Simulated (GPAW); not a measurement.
CdTe (F-43m), treated twice.

The database entry behind the starting cell differs from later determinations by our own check (an axis about 1.1 % short against later determinations), so it need not match the best structure at ambient conditions.

```xyz
2
Lattice="0.0000 3.2050 3.2050 3.2050 0.0000 3.2050 3.2050 3.2050 0.0000" Properties=species:S:1:pos:R:3 pbc="T T T"
Cd    0.0000    0.0000    0.0000
Te    1.6025    1.6025    1.6025
```

The cell and positions come from the Crystallography Open Database and are kept as given unless a step says otherwise. Spin-orbit coupling is left out unless a run names it.

The first (GPAW, G0W0 on LDA, PAW, 4×4×4 mesh, 361 bands, screening to 180 eV, Godby-Needs plasmon pole) moved the gap on the mesh from 0.61 eV to 1.54 eV.

Question: What gap does the second give (GPAW, one-shot HSE06 on LDA, PAW, 4×4×4 mesh, static)?

1.59 eV, that is +0.05 eV from the first. A hybrid holds a fixed share of exchange, and no screening is computed.

The 4×4×4 mesh is coarse for this cell, which bears on the long-range parts of exchange and screening.

Wall times in the study that this comes from, which may hold more runs than are used here (GPAW, CdTe, 2 atoms, cutoff 450 eV), all on 4 MPI ranks of Intel Xeon 6975P-C (Granite Rapids), shared host:

| run | level | k-mesh | bands | screening cutoff | frequencies | wall time |
| --- | --- | --- | --- | --- | --- | --- |
| SCF | LDA | 6×6×6 | – | – | – | 3.8 s |
| states at fixed density | LDA | 4×4×4 | 786 | – | – | 7.2 s |
| G0W0 | LDA | 4×4×4 | 361 | 180 eV | plasmon pole | 1.8 min |
| hybrid levels | HSE06 on LDA | 4×4×4 | – | – | – | 3.1 s |

Each time is that of one step. Some steps read the files of earlier runs, which need not all be listed here.

[Paths, hosts, dates, memory and timing lines, banners, echoed tables and standing remarks are left out of the program output.]

[Logs are printed without paths, hosts, clocks, repeated set-up lines and the standing remarks that a program may print on its own settings, such as how far it seeks lower states.]

[Runs of the session that timed out or met a known fault of the program may be left out.]

[Hosts, paths, dates, database ids (printed as entryN), source tags and the programs' standing remarks are cut or masked in the printed files.]
